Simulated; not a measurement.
# GaN (P6_3mc): V_Ga-H, q = −2

Aim: the structure, spin and electronic states of V_Ga-H in GaN (P6_3mc) with charge −2. The model is a cell of 72 host atoms with 1 Ga taken out and 1 H put in.

Program: an electronic-structure code. Level of theory: plane-wave PAW DFT, r2SCAN; relaxation and single points of a defect supercell at fixed charge in a uniform background. Results are calculated unless marked as measured.

**1. The starting structure**

The cell holds 72 atoms: 35 Ga, 36 N and 1 H. Cell: a = 9.550 Å, b = 9.550 Å, c = 10.368 Å, α = 90.0°, β = 90.0°, γ = 120.0°. It derives from GaN (space group P6_3mc). Nearest the centre at fractional (0.444, 0.556, 0.500): H72 at 0.92 Å, N11 at 1.95 Å, N42 at 1.95 Å, N34 at 1.95 Å, N39 at 1.95 Å, Ga44 at 3.18 Å, Ga40 at 3.18 Å, Ga13 at 3.18 Å. The cell carries charge −2.

As a file:

```xyz
72
Lattice="9.5498 0.0000 0.0000 -4.7749 8.2704 0.0000 0.0000 0.0000 10.3677" Properties=species:S:1:pos:R:3 pbc="T T T"
Ga    1.5916    0.9189    2.5873
Ga    0.0000    1.8379    5.1792
N     1.5916    0.9189    4.5405
N     0.0000    1.8379    1.9486
Ga    1.5916    0.9189    7.7711
Ga    0.0000    1.8379   10.3630
N     1.5916    0.9189    9.7243
N     0.0000    1.8379    7.1324
Ga    0.0000    3.6757    2.5873
Ga   -1.5916    4.5947    5.1792
N     0.0000    3.6757    4.5405
N    -1.5916    4.5947    1.9486
Ga    0.0000    3.6757    7.7711
Ga   -1.5916    4.5947   10.3630
N     0.0000    3.6757    9.7243
N    -1.5916    4.5947    7.1324
Ga   -1.5916    6.4325    2.5873
Ga   -3.1833    7.3515    5.1792
N    -1.5916    6.4325    4.5405
N    -3.1833    7.3515    1.9486
Ga   -1.5916    6.4325    7.7711
Ga   -3.1833    7.3515   10.3630
N    -1.5916    6.4325    9.7243
N    -3.1833    7.3515    7.1324
Ga    4.7749    0.9189    2.5873
Ga    3.1833    1.8379    5.1792
N     4.7749    0.9189    4.5405
N     3.1833    1.8379    1.9486
Ga    4.7749    0.9189    7.7711
Ga    3.1833    1.8379   10.3630
N     4.7749    0.9189    9.7243
N     3.1833    1.8379    7.1324
Ga    3.1833    3.6757    2.5873
N     3.1833    3.6757    4.5405
N     1.5916    4.5947    1.9486
Ga    3.1833    3.6757    7.7711
Ga    1.5916    4.5947   10.3630
N     3.1833    3.6757    9.7243
N     1.5916    4.5947    7.1324
Ga    1.5916    6.4325    2.5873
Ga    0.0000    7.3515    5.1792
N     1.5916    6.4325    4.5405
N     0.0000    7.3515    1.9486
Ga    1.5916    6.4325    7.7711
Ga    0.0000    7.3515   10.3630
N     1.5916    6.4325    9.7243
N     0.0000    7.3515    7.1324
Ga    7.9582    0.9189    2.5873
Ga    6.3665    1.8379    5.1792
N     7.9582    0.9189    4.5405
N     6.3665    1.8379    1.9486
Ga    7.9582    0.9189    7.7711
Ga    6.3665    1.8379   10.3630
N     7.9582    0.9189    9.7243
N     6.3665    1.8379    7.1324
Ga    6.3665    3.6757    2.5873
Ga    4.7749    4.5947    5.1792
N     6.3665    3.6757    4.5405
N     4.7749    4.5947    1.9486
Ga    6.3665    3.6757    7.7711
Ga    4.7749    4.5947   10.3630
N     6.3665    3.6757    9.7243
N     4.7749    4.5947    7.1324
Ga    4.7749    6.4325    2.5873
Ga    3.1833    7.3515    5.1792
N     4.7749    6.4325    4.5405
N     3.1833    7.3515    1.9486
Ga    4.7749    6.4325    7.7711
Ga    3.1833    7.3515   10.3630
N     4.7749    6.4325    9.7243
N     3.1833    7.3515    7.1324
H     1.5916    5.4613    4.8780
```

Known beforehand: the electronic dielectric constant, (5.83, 5.83, 6.02), and the static one, (10.10, 10.10, 11.19), computed on the host (DFPT, PBEsol, on the r2SCAN cell), and a cell off the functional's own equilibrium shifts the ionic part.

The cell's shortest repeat is 9.5 Å.

Spin is on, and the cell's moment is fixed at 2 μB.

**2. Relaxing the atoms, r2SCAN**

Random displacements of about 0.05 Å break the site symmetry at the start, so that the relaxation can reach a distorted minimum if there is one. Forces are taken at one point at (¼, ¼, ¼). The cell holds 2 electrons more than the neutral one, with a uniform background that keeps it neutral on the whole. The moment is locked at 2 μB to get this spin state; other moments, where tried, are runs of their own.

qm2_M2.relax/input.yaml

```yaml
crystal:
  lattice:
    - [3.18327254, 0.0, 0.0]
    - [-1.59163627, 2.75679489, 0.0]
    - [0.0, 0.0, 5.18383161]
  atoms:
    - { symbol: Ga, position: [0.66666667, 0.33333333, 0.49910624] }
    - { symbol: Ga, position: [0.33333333, 0.66666667, 0.99910624] }
    - { symbol: "N", position: [0.66666667, 0.33333333, 0.87589376] }
    - { symbol: "N", position: [0.33333333, 0.66666667, 0.37589376] }
  supercell: [3, 3, 2]
  defects:
    - { vacancy: 33 }
    - { interstitial: { symbol: H, position: [0.496837, 0.660341, 0.470503] } }
total_charge: -2
basis:
  ecutwfc: 500
  xc_grid: 2
hamiltonian:
  xc: r2scan
  pseudopotentials: { kind: paw, paw: { folder: soft_1 } }
kpoints:
  mp_grid: { grid: [1, 1, 1], shift: [0.25, 0.25, 0.25] }
magnetization:
  spin_polarized: true
  initial_magnetization: 2
  spin_locking: { lock_magnetization: hard }
scf:
  occupations: { method: fixed }
  max_iter: 80
output:
  forces: true
  charged_corrections:
    epsilon: [5.83, 5.83, 6.02]
    static_epsilon: [10.1, 10.1, 11.19]
    defect_position: [0.444444, 0.555556, 0.499553]
relax:
  f_tol: 0.02
  max_steps: 80
  random_displacement: { amplitude: 0.05, seed: 828 }
checkpoint:
  write: "../qm2_M2.relax.run"
  compress: false
  write_wavefunctions: true
  write_every: 100000
```

Launch:

```sh
dft run input.yaml --threads 4 --pin off --max-ram 15073MiB --backend cpu --events-out ev --progress --plain --runs-dir out
```

Numbers of over 12 decimals in the logs are rounded to 6 here.

What it wrote:

```text
[... repeated set-up lines and file paths are left out, and long positions are rounded to six places ...]
Warning: This run holds its total moment fixed (magnetization.spin_locking.lock_magnetization: hard) and mixes its density by anderson or broyden (scf.mixing.algorithm, typed or taken by auto). [...]
Engine: dft, aarch64-unknown-linux-gnu
Pseudopotentials: kind: paw
Pseudopotential: Ga, paw, valence charge 13, recommended cutoff 500 eV (meta_gga), soft_1/Ga.paw
Pseudopotential: N, paw, valence charge 5, recommended cutoff 500 eV (meta_gga), soft_1/N.paw
Pseudopotential: H, paw, valence charge 1, recommended cutoff 500 eV (meta_gga), soft_1/H.paw
Functional definition: r2SCAN
  parameter k0 = 0.174
  parameter k1 = 0.065
  parameter a1 = 4.9479
  exchange = r2scan_x(k0 = k0, k1 = k1, a1 = a1)
  correlation = r2scan_c
Crystal: 72 atoms, lattice volume = 818.845 Å³
Basis set: ecut = 500 eV, 20899 PW (Γ), exchange–correlation on 144×144×160 points (8 copies of the dense FFT grid, shifted against one another)
Bands: 392, of which v1, the nominal top of the filled ones, is band 319 counted from 1 (318 counted from 0)
Symmetry: 1 space group operations
k-points: 1
Non-local potential: Ga, projectors of the file, l = 0: 2, l = 1: 2, l = 2: 3, l = 3: 1
Non-local potential: N, projectors of the file, l = 0: 2, l = 1: 2, l = 2: 1
Non-local potential: H, projectors of the file, l = 0: 2, l = 1: 1
PAW form: soft (Blöchl's): semilocal exchange-correlation on the pseudo side does not see the compensation charge
PAW frozen core: Ga, regenerated for the run's functional (the file was generated under x = pbe(κ = 0.804, μ = 0.219515), c = pbe(β = 0.066725))
PAW frozen core: N, regenerated for the run's functional (the file was generated under x = pbe(κ = 0.804, μ = 0.219515), c = pbe(β = 0.066725))
PAW one-centre angular grid: Ga, 590 points (default); XC on 160 Gauss nodes
PAW one-centre angular grid: N, 302 points (default); XC on 160 Gauss nodes
PAW one-centre angular grid: H, 302 points (default); XC on 160 Gauss nodes
Initial density: superposition of atomic densities (chi_scale 0.1, normalization cell, long waves kept (reshape's long-wave potential 0.27 eV rms))
Starting moments: Σ|m| = 2 μB on 72 of 72 sites
Initial wavefunctions: pseudopotential atomic-orbital guess
Functional: x = r2scan, c = r2scan; τ floored in thin density (d = 2e-4 eV/Å³)
SCF iter   1: F=—  HF=-146560.367632 eV  |F-HF|=—  |Δ(HF+E_count)|=         —  Δρ=5.50e-2 (↑5.21e-2 ↓5.50e-2)  dr2=8.09e1  dr2_τ=2.58e0  dr2_m=3.79e-1  M=2.000 μB ∫|m|=2.024 μB  β_m=1.20  ethr=3.10e-3  ⟨swp⟩=4.0  Hψ=2057  notcnv=0  defer=134
preconditioner: auto → Resta (q_TF=auto, 2.617 Å⁻¹)  ε∞=4.5  [insulator: Δε(μ)=0.225 eV  Ē_g=17.607 eV  n_scr=236 (ndim 8)  ℏωp=32.8 eV  f_vac=0.000  ε∞_Penn≈4.5]
spin=Collinear: Resta preconditioning applied to the charge; magnetization (m = ρ↑ − ρ↓) channel mixes plain (no charge-response kernel on spin).
SCF iter   2: F=—  HF=-146548.606272 eV  |F-HF|=—  |Δ(HF+E_count)|=    1.18e1  Δρ=3.43e-2 (↑3.43e-2 ↓3.39e-2)  dr2=2.93e1  dr2_τ=1.25e-1  dr2_m=2.80e-2  M=2.000 μB ∫|m|=2.152 μB  β_m=1.20  ethr=3.10e-3  ⟨swp⟩=2.5  Hψ=1477  notcnv=0  defer=135  κ⁻¹=1.0e0(r=1)
SCF iter   3: F=—  HF=-146546.997091 eV  |F-HF|=—  |Δ(HF+E_count)|=    1.61e0  Δρ=1.69e-2 (↑1.63e-2 ↓1.69e-2)  dr2=4.89e0  dr2_τ=3.93e-2  dr2_m=2.38e-2  M=2.000 μB ∫|m|=2.218 μB  β_m=1.20  ethr=3.10e-3  ⟨swp⟩=2.0  Hψ=1289  notcnv=0  defer=138  κ⁻¹=9.3e-2(r=2)
SCF iter   4: F=—  HF=-146547.363077 eV  |F-HF|=—  |Δ(HF+E_count)|=   3.66e-1  Δρ=1.18e-2 (↑9.76e-3 ↓1.18e-2)  dr2=2.38e0  dr2_τ=2.47e-2  dr2_m=7.82e-2  M=2.000 μB ∫|m|=2.230 μB  β_m=1.20  ethr=7.66e-4  ⟨swp⟩=2.0  Hψ=1148  notcnv=0  defer=140  κ⁻¹=2.2e-2(r=3)
SCF iter   5: F=—  HF=-146547.430732 eV  |F-HF|=—  |Δ(HF+E_count)|=   6.77e-2  Δρ=1.15e-2 (↑7.12e-3 ↓1.15e-2)  dr2=2.66e0  dr2_τ=1.71e-2  dr2_m=1.05e-1  M=2.000 μB ∫|m|=2.255 μB  β_m=1.20  ethr=3.73e-4  ⟨swp⟩=2.0  Hψ=1226  notcnv=0  defer=142  κ⁻¹=7.7e-4(r=4)
SCF iter   6: F=—  HF=-146547.367593 eV  |F-HF|=—  |Δ(HF+E_count)|=   6.31e-2  Δρ=9.31e-3 (↑7.22e-3 ↓9.31e-3)  dr2=1.89e0  dr2_τ=1.14e-2  dr2_m=3.86e-2  M=2.000 μB ∫|m|=2.224 μB  β_m=1.20  ethr=3.73e-4  ⟨swp⟩=2.0  Hψ=758  notcnv=0  defer=137  κ⁻¹=7.3e-4(r=5)
SCF iter   7: F=—  HF=-146547.418831 eV  |F-HF|=—  |Δ(HF+E_count)|=   5.12e-2  Δρ=1.28e-2 (↑2.84e-3 ↓1.28e-2)  dr2=2.31e0  dr2_τ=3.95e-2  dr2_m=3.05e-1  M=2.000 μB ∫|m|=2.285 μB  β_m=1.20  ethr=2.96e-4  ⟨swp⟩=3.0  Hψ=1231  notcnv=0  defer=142  κ⁻¹=2.0e-4(r=6)
SCF iter   8: F=—  HF=-146547.350236 eV  |F-HF|=—  |Δ(HF+E_count)|=   6.86e-2  Δρ=1.85e-3 (↑1.51e-3 ↓1.85e-3)  dr2=6.31e-2  dr2_τ=7.39e-4  dr2_m=2.33e-3  M=2.000 μB ∫|m|=2.208 μB  β_m=1.20  ethr=2.96e-4  ⟨swp⟩=3.0  Hψ=1432  notcnv=0  defer=142  κ⁻¹=7.2e-5(r=7)
SCF iter   9: F=—  HF=-146547.368094 eV  |F-HF|=—  |Δ(HF+E_count)|=   1.79e-2  Δρ=1.35e-3 (↑1.21e-3 ↓1.35e-3)  dr2=2.67e-2  dr2_τ=3.40e-4  dr2_m=1.34e-3  M=2.000 μB ∫|m|=2.209 μB  β_m=1.20  ethr=9.89e-6  ⟨swp⟩=2.5  Hψ=1230  notcnv=0  defer=142  κ⁻¹=5.1e-5(r=8)
SCF iter  10: F=—  HF=-146547.374463 eV  |F-HF|=—  |Δ(HF+E_count)|=   6.37e-3  Δρ=1.49e-3 (↑9.64e-4 ↓1.49e-3)  dr2=3.28e-2  dr2_τ=3.39e-4  dr2_m=2.25e-3  M=2.000 μB ∫|m|=2.210 μB  β_m=1.20  ethr=4.19e-6  ⟨swp⟩=3.0  Hψ=1232  notcnv=0  defer=142  κ⁻¹=7.1e-5(r=8)
SCF iter  11: F=—  HF=-146547.382205 eV  |F-HF|=—  |Δ(HF+E_count)|=   7.74e-3  Δρ=1.04e-3 (↑5.67e-4 ↓1.04e-3)  dr2=1.36e-2  dr2_τ=2.43e-4  dr2_m=1.80e-3  M=2.000 μB ∫|m|=2.207 μB  β_m=1.20  ethr=4.19e-6  ⟨swp⟩=2.5  Hψ=1228  notcnv=0  defer=142  κ⁻¹=6.1e-5(r=8)
SCF iter  12: F=—  HF=-146547.384896 eV  |F-HF|=—  |Δ(HF+E_count)|=   2.69e-3  Δρ=4.22e-4 (↑1.90e-4 ↓4.22e-4)  dr2=2.31e-3  dr2_τ=3.70e-5  dr2_m=3.06e-4  M=2.000 μB ∫|m|=2.207 μB  β_m=1.20  ethr=2.13e-6  ⟨swp⟩=3.0  Hψ=1330  notcnv=0  defer=142  κ⁻¹=5.5e-5(r=8)
SCF iter  13: F=—  HF=-146547.385449 eV  |F-HF|=—  |Δ(HF+E_count)|=   5.53e-4  Δρ=2.76e-4 (↑9.93e-5 ↓2.76e-4)  dr2=1.12e-3  dr2_τ=1.45e-5  dr2_m=1.11e-4  M=2.000 μB ∫|m|=2.206 μB  β_m=1.20  ethr=3.63e-7  ⟨swp⟩=2.5  Hψ=1291  notcnv=0  defer=135  κ⁻¹=1.4e-5(r=8)
SCF iter  14: F=—  HF=-146547.385500 eV  |F-HF|=—  |Δ(HF+E_count)|=   5.12e-5  Δρ=1.24e-4 (↑5.85e-5 ↓1.24e-4)  dr2=2.29e-4  dr2_τ=2.66e-6  dr2_m=1.79e-5  M=2.000 μB ∫|m|=2.206 μB  β_m=1.20  ethr=1.75e-7  ⟨swp⟩=2.0  Hψ=1223  notcnv=0  defer=135  κ⁻¹=3.5e-6(r=8)
[...]
SCF iter   6: F=—  HF=-146549.453621 eV  |F-HF|=—  |Δ(HF+E_count)|=   7.65e-7  Δρ=1.77e-5 (↑1.34e-5 ↓1.77e-5)  dr2=4.99e-6  dr2_τ=7.65e-8  dr2_m=3.88e-7  M=2.000 μB ∫|m|=2.184 μB  β_m=1.20  ethr=5.56e-9  ⟨swp⟩=2.5  Hψ=1254  notcnv=0  defer=134  κ⁻¹=1.5e-3(r=5)
SCF iter   7: F=—  HF=-146549.453622 eV  |F-HF|=—  |Δ(HF+E_count)|=   1.09e-6  Δρ=1.55e-5 (↑8.02e-6 ↓1.55e-5)  dr2=3.98e-6  dr2_τ=6.33e-8  dr2_m=3.67e-7  M=2.000 μB ∫|m|=2.184 μB  β_m=1.20  ethr=7.83e-10  ⟨swp⟩=2.5  Hψ=1251  notcnv=0  defer=134  κ⁻¹=1.4e-3(r=6)
SCF iter   8: F=—  HF=-146549.453623 eV  |F-HF|=—  |Δ(HF+E_count)|=   3.95e-7  Δρ=6.29e-6 (↑4.37e-6 ↓6.29e-6)  dr2=8.12e-7  dr2_τ=1.03e-8  dr2_m=6.47e-8  M=2.000 μB ∫|m|=2.184 μB  β_m=1.20  ethr=6.24e-10  ⟨swp⟩=2.0  Hψ=1253  notcnv=0  defer=134  κ⁻¹=5.6e-4(r=7)
SCF iter   9: F=—  HF=-146549.453623 eV  |F-HF|=—  |Δ(HF+E_count)|=   1.28e-7  Δρ=3.30e-6 (↑3.21e-6 ↓3.30e-6)  dr2=2.69e-7  dr2_τ=1.44e-9  dr2_m=4.16e-9  M=2.000 μB ∫|m|=2.184 μB  β_m=1.20  ethr=1.27e-10  ⟨swp⟩=2.5  Hψ=1242  notcnv=0  defer=134  κ⁻¹=1.5e-4(r=8)
SCF iter  10: F=—  HF=-146549.453623 eV  |F-HF|=—  |Δ(HF+E_count)|=   1.42e-8  Δρ=1.40e-6 (↑9.55e-7 ↓1.40e-6)  dr2=2.75e-8  dr2_τ=4.19e-10  dr2_m=2.17e-9  M=2.000 μB ∫|m|=2.184 μB  β_m=1.20  ethr=1.57e-11  ⟨swp⟩=2.0  Hψ=2585  notcnv=0  κ⁻¹=2.9e-5(r=8)
SCF iter  11: F=-146549.453623 eV  HF=-146549.453623 eV  |F-HF|=7.25e-9  |Δ(HF+E_count)|=   6.37e-9  Δρ=4.41e-7 (↑4.29e-7 ↓4.41e-7)  dr2=4.28e-9  dr2_τ=4.29e-11  dr2_m=2.30e-11  M=2.000 μB ∫|m|=2.184 μB  ethr=4.31e-12  ⟨swp⟩=3.0  Hψ=1718  notcnv=0
SCF 10 converged in 11 iterations: F = -146549.453623 eV  dr2 = 4.28e-9
relax step  10: F+E_penalty+E_count = -146549.45362289 eV  Δ(F+E_penalty+E_count) = -2.695e-4 eV  max|allowed force component| = 1.046e-2 eV/Å  Δτ_max = 0.0045 Å  (11 SCF iters, accepted)
NSCF: frozen V_eff on 1 k-points
the band table was solved once a step of the walk had ended and its energy, with any forces and stress, was formed, with the checks that follow a solve (3012 applications of the Hamiltonian). They found nothing against the state; [...]
iter 1 solved again at ethr=1.00e-12 eV; its pass at ethr=3.10e-3 eV (dr2=4.28e-9 eV) is discarded
SCF iter   1: F=—  HF=-146549.453623 eV  |F-HF|=—  |Δ(HF+E_count)|=         —  Δρ=4.41e-7 (↑4.29e-7 ↓4.41e-7)  dr2=4.29e-9  dr2_τ=4.29e-11  dr2_m=2.29e-11  M=2.000 μB ∫|m|=2.184 μB  β_m=1.20  ethr=1.00e-12  ⟨swp⟩=2.0  Hψ=2814  notcnv=0
SCF iter   2: F=-146549.453623 eV  HF=-146549.453623 eV  |F-HF|=4.39e-9  |Δ(HF+E_count)|=   3.84e-9  Δρ=3.31e-7 (↑3.23e-7 ↓3.31e-7)  dr2=2.52e-9  dr2_τ=2.01e-11  dr2_m=6.65e-12  M=2.000 μB ∫|m|=2.184 μB  ethr=1.00e-12  ⟨swp⟩=2.0  Hψ=1421  notcnv=0
SCF 11 converged in 2 iterations: F = -146549.453623 eV  dr2 = 2.52e-9
NSCF: frozen V_eff on 1 k-points
the band table was solved once a step of the walk had ended and its energy, with any forces and stress, was formed, with the checks that follow a solve (2235 applications of the Hamiltonian). They found nothing against the state; [...]
SCF converged after 2 iterations
Stability not checked: this state was not tested for a lower state beside it, because the mixer in use, unlike msr1, does not test its closes by its own steps (another_mixer; see scf.mixing.algorithm and scf.lower_state_search)
Magnetization: 2.0000 μB (320.0000 up, 318.0000 down)
Absolute magnetization: 2.1588 μB (∫|ρ↑−ρ↓|, with the PAW one-centre terms)
Spin contamination: 0.0100 ħ² per cell (⟨S²⟩ above its minimum at these occupations)
Per-site moments (μB) at R_I (Å): [(0.00211324, 0.801294), (0.00196217, 0.774544), (0.017177, 0.800369), [... 69 left out ...]
Free energy (F): -146549.453623 eV
Harris-Foulkes:  -146549.453623 eV  (|F-HF|=4.39e-9)
Internal energy: -146549.453623 eV  (E = F + TS)
E sigma→0 (E₀):  -146549.453623 eV
Fermi energy:    11.518804 (↑ 13.004319, ↓ 9.660638) eV
--- Per-component energies (eV) ---
  E_band       = -692.306472
  E_kinetic    = 8588.840443
  E_local      = -51313.733145  (includes V_loc(G=0)·N_el)
  E_nonlocal   = -1818.833575
  E_hartree    = 32219.891310
  E_xc         = -4144.721026
  E_vxc        = -5029.109371  (∫ρ·V_xc dr)
  E_paw        = -75074.697647  (= ΣΔE_a)
  E_vpaw       = -15834.665164  (= ΣTr[D̂ρ^β])
  E_aug_tail   = 0.000790  (compensation charges beyond the density's cutoff)
  E_vtau       = 275.410992  (kinetic-family band-sum trace: ∫τ·v_τ [+ j·A + Jᵃ·Aᵃ] dr)
  E_ewald      = -54982.279153
  E_core_change = -23.921620  (= ΣΔE_core)
  E_smearing   = -0.000000  (= −TS)
  E_closure    = 0.000000  (closes the sum)
  E_deformation_potential = -35.524850  (in the stress; not in F)
  Σ components = -146549.453623   (vs F -146549.453623, Δ=0.00e0)
--- Forces (eV/Å), atoms counted from 1 ---
  atom   1  Ga    -0.00085522     0.00019927    -0.00028604
  atom   2  Ga    -0.00244185     0.00586942     0.00014135
  [... 6 atoms left out ...]
  atom   9  Ga    -0.00474058    -0.00469989     0.00278459
  [... 1 atom left out ...]
  atom  11  N      0.00341102     0.00164382     0.00344413
  [... 1 atom left out ...]
  atom  13  Ga     0.00415425     0.00280522    -0.00467986
  [... 19 atoms left out ...]
  atom  33  Ga    -0.00317716    -0.00060582    -0.01042311
  atom  34  N     -0.00056113    -0.00288497     0.00071150
  [... 4 atoms left out ...]
  atom  39  N      0.00049879    -0.00118560     0.00504731
  atom  40  Ga    -0.00136700     0.00116019     0.00074376
  [... 1 atom left out ...]
  atom  42  N      0.00340167    -0.00303949     0.00393687
  [... 1 atom left out ...]
  atom  44  Ga    -0.00191484    -0.00307524    -0.00518675
  [... 27 atoms left out ...]
  atom  72  H     -0.00391808     0.00545944    -0.00307002
  max |Σ_I F_I| component: 3.06e-3 eV/Å
--- Charged-cell corrections in eV (Makov–Payne, q = -2.000 e, ε = [10.100, 10.100, 11.190]) ---
  F (periodic)     = -146549.453623  (uncorrected; the corrections below are reported, never added to it)
  E_corr1          = +0.839508  (monopole, q²α_M/2ε̄L, of the cell on which ε is isotropic)
  F Makov-Payne    = -146548.614115  (F + E_corr1; no measured alignment; for a localised charge, not one spread in a band: unchecked)
  no potential alignment in this run, which stands beside a crystal: run the host's input off dft write-host-input, and read the two finished runs by dft place-levels (neither reads a slab, a wire or a sheet, whose cell leaves a vacuum)
--- Band table (eV) ---
  k-point 0 ↑: bands = ["-7.5461", "-7.3631", "-7.2720", "-7.1586", [... 384 left out ...] "18.4100", "18.5799", "18.6676", "18.8108"]
  k-point 0 ↓: bands = ["-7.5137", "-7.3338", "-7.2257", "-7.1234", [... 384 left out ...] "18.4692", "18.6374", "18.7159", "18.8584"]
--- Relaxed structure (10 steps of the walk, 9 accepted, 0 SCFs on fresh bases) ---
  F+E_penalty+E_count = -146549.45362289 eV   max|allowed force component| = 1.046e-2 eV/Å
  atoms:
    - { symbol: Ga, position: [0.222221, 0.111270, 0.249688] }
    - { symbol: Ga, position: [0.113657, 0.226393, 0.499038] }
    [... 6 atoms left out ...]
    - { symbol: Ga, position: [0.221655, 0.443742, 0.251934] }
    [... 1 atom left out ...]
    - { symbol: N, position: [0.207176, 0.437314, 0.432931] }
    [... 1 atom left out ...]
    - { symbol: Ga, position: [0.228902, 0.447385, 0.745158] }
    [... 19 atoms left out ...]
    - { symbol: Ga, position: [0.554622, 0.444628, 0.248637] }
    - { symbol: N, position: [0.567425, 0.434185, 0.432153] }
    [... 4 atoms left out ...]
    - { symbol: N, position: [0.447172, 0.557133, 0.695448] }
    - { symbol: Ga, position: [0.554047, 0.775031, 0.247707] }
    [... 1 atom left out ...]
    - { symbol: N, position: [0.557357, 0.782115, 0.436025] }
    [... 1 atom left out ...]
    - { symbol: Ga, position: [0.554181, 0.773401, 0.748770] }
    [... 27 atoms left out ...]
    - { symbol: H, position: [0.495599, 0.665273, 0.470408] }
```

Elapsed: 14 min, on 4 threads of Arm Neoverse V2, shared host; peak memory 4.8 GiB.

Relaxation path:

```tsv
step	energy less that of the first step (eV)	largest force component (eV/Å)
1	0.0000	2.0802
2	-1.4954	1.0251
3	-1.9861	1.0253
4	-2.0188	0.4203
5	-2.0488	0.3231
6	-2.0468	0.3343
7	-2.0640	0.0711
8	-2.0645	0.1524
9	-2.0677	0.0222
10	-2.0680	0.0105
```

Relaxation step 6 was tried and not accepted.

The atoms that moved most (Å, from the sites as typed, ahead of the random displacement, the mean shift of all atoms taken out):

```tsv
atom	dx	dy	dz	length
N34	0.160	-0.084	-0.060	0.190
N11	-0.112	-0.058	-0.052	0.137
N39	0.016	0.014	0.078	0.080
Ga13	0.047	0.025	-0.046	0.070
H72	-0.038	0.042	-0.001	0.056
Ga36	-0.031	0.023	-0.027	0.047
N42	-0.006	0.037	-0.020	0.042
Ga44	0.005	-0.035	-0.008	0.037
```

The largest force component ends at 0.0105 eV/Å, within the tolerance of 0.02 eV/Å. The energy fell by 2.07 eV, counted from the randomly displaced start.

Neighbours of the ideal centre at the end:

```tsv
atom	distance (Å)
H72	0.957
N42	1.986
N39	2.031
N11	2.080
N34	2.138
Ga13	3.108
Ga36	3.135
Ga10	3.144
Ga44	3.150
Ga2	3.151
Ga9	3.160
Ga26	3.179
Ga33	3.180
Ga40	3.180
Ga57	3.180
Ga65	3.182
```

Neighbours of the added atoms: H72: N42 1.03, Ga41 2.44, Ga40 2.48 Å.

(Part 1 of 2 ends here.)

[Logs are printed without paths, hosts, clocks, repeated set-up lines and the standing remarks that a program may print on its own settings, such as how far it seeks lower states.]

[Hosts, paths, dates, database ids (printed as entryN), source tags and the programs' standing remarks are cut or masked in the printed files.]

[A defect's name tells the site on which it was built; relaxed atoms can leave that site.]

[For some hosts the program warned that the k-mesh of the response run may be too coarse for force constants and the static dielectric constant; such warnings are not shown here.]
